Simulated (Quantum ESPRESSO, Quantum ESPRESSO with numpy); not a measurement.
# Calculated records

## What limits the mobility in ZnCdS2

Symmetry: P3m1, No. 156, trigonal system. Conventional cell: a = 3.885 Å, b = 3.885 Å, c = 6.461 Å, α = 90.00°, β = 90.00°, γ = 120.00°. Zn has 4 S at 2.29 to 2.35 Å nearest. Cd has 4 S at 2.46 to 2.48 Å nearest. S has 3 Zn at 2.35 Å and 1 Cd at 2.48 Å nearest. S has 1 Zn at 2.29 Å and 3 Cd at 2.46 Å nearest. Farther neighbours and most contacts between anions are not listed.

```xyz
4
Lattice="3.8847 0.0000 0.0000 -1.9424 3.3643 0.0000 0.0000 0.0000 6.4614" Properties=species:S:1:pos:R:3 pbc="T T T"
Zn    0.0000    0.0000    6.4548
Cd    0.0000    2.2428    3.2831
S     0.0000    2.2428    5.7635
S     0.0000    0.0000    2.2803
```

```yaml
method: DFT LDA, scalar-relativistic, plane waves, GBRV ultrasoft pseudopotentials
program: Quantum ESPRESSO 7.5 and Quantum ESPRESSO with numpy post-processing
settings_of_one_run: cutoff 45 Ry, 9×9×4 k-mesh, fixed occupations, acoustic sum rule “simple”, q direction (0, 0, 1)
notes: The continuum model cannot tell whether a carrier traps itself on a few atoms, as holes do in many halides and oxides. These are closed-form models on parabolic, isotropic bands, good for trends. They leave out intervalley, optical deformation and piezoelectric scattering, so where polar coupling is weak the mobilities can be several times too high, for holes up to ten times. Semilocal functionals usually give gaps that are too small, and light masses that are too light along with them. Spin–orbit coupling is left out, which can shift and split bands of the heavier elements.
electron_polaron: α = 0.32, binding 12.9 meV, Hellwarth mobility (polar modes) 804 cm²/Vs at 300 K
hole_polaron: α = 0.896, binding 36.3 meV, Hellwarth mobility (polar modes) 31.7 cm²/Vs at 300 K
electron_hydrogenic_level: 21.2 meV, effective-mass donor or acceptor, conductivity mass and static constant
electron_bohr_radius: 36.1 Å
froehlich_estimate_of_the_gap_shift: -48.6 meV, zero-point, weak-coupling estimate
```

Both carriers couple weakly to the polar modes (α under 1), and a band picture holds. No relaxation-time mobility is given for the electron: no elastic constants were obtained for the acoustic part.

Measured cost of this study's runs, whether or not they are used above (LDA, ZnCdS2, 4 atoms, cutoff 45 Ry), on shared hosts:

| program | run | k-mesh | dense mesh | hardware | runs | wall time |
| --- | --- | --- | --- | --- | --- | --- |
| Quantum ESPRESSO's pw.x | SCF | 6×6×4 | – | 4 MPI ranks of Intel Xeon Platinum 8488C (Sapphire Rapids) | 1 | 12 s |
| Quantum ESPRESSO's pw.x | cell relaxation | 9×9×4 | – | 4 MPI ranks of Intel Xeon Platinum 8488C (Sapphire Rapids) | 1 | 3.6 min |
| Quantum ESPRESSO's pw.x | SCF | 9×9×4 | – | 4 MPI ranks of Intel Xeon Platinum 8488C (Sapphire Rapids) | 1 | 21 s |
| Quantum ESPRESSO's pw.x | states at fixed density | 18×18×8 | 18×18×8 | 4 MPI ranks of Intel Xeon Platinum 8488C (Sapphire Rapids) | 1 | 74 s |
| Quantum ESPRESSO's pw.x | bands at fixed density | – | – | 4 MPI ranks of Intel Xeon Platinum 8488C (Sapphire Rapids) | 6 | 3.1 to 26 s each |
| Quantum ESPRESSO's pw.x | relaxation of atoms | 6×6×4 | – | 4 MPI ranks of Intel Xeon Platinum 8488C (Sapphire Rapids) | 4 | 41 to 50 s each |
| Quantum ESPRESSO's ph.x | phonons by linear response | 9×9×4 | – | 4 MPI ranks of Intel Xeon Platinum 8488C (Sapphire Rapids) | 1 | 18 min |
| Quantum ESPRESSO's dynmat.x | zone-centre modes, IR and Raman | 9×9×4 | – | 1 thread of Intel Xeon Platinum 8488C (Sapphire Rapids) | 3 | 0.7 to 0.73 s each |

Each time is that of one step. Some steps read the files of earlier runs, which need not all be listed here.

[Launcher and loader lines and one remark on files are left out of these logs.]

[Logs are printed without paths, hosts, clocks, repeated set-up lines and the standing remarks that a program may print on its own settings, such as how far it seeks lower states.]

[Hosts, paths, dates, database ids (printed as entryN), source tags and the programs' standing remarks are cut or masked in the printed files.]
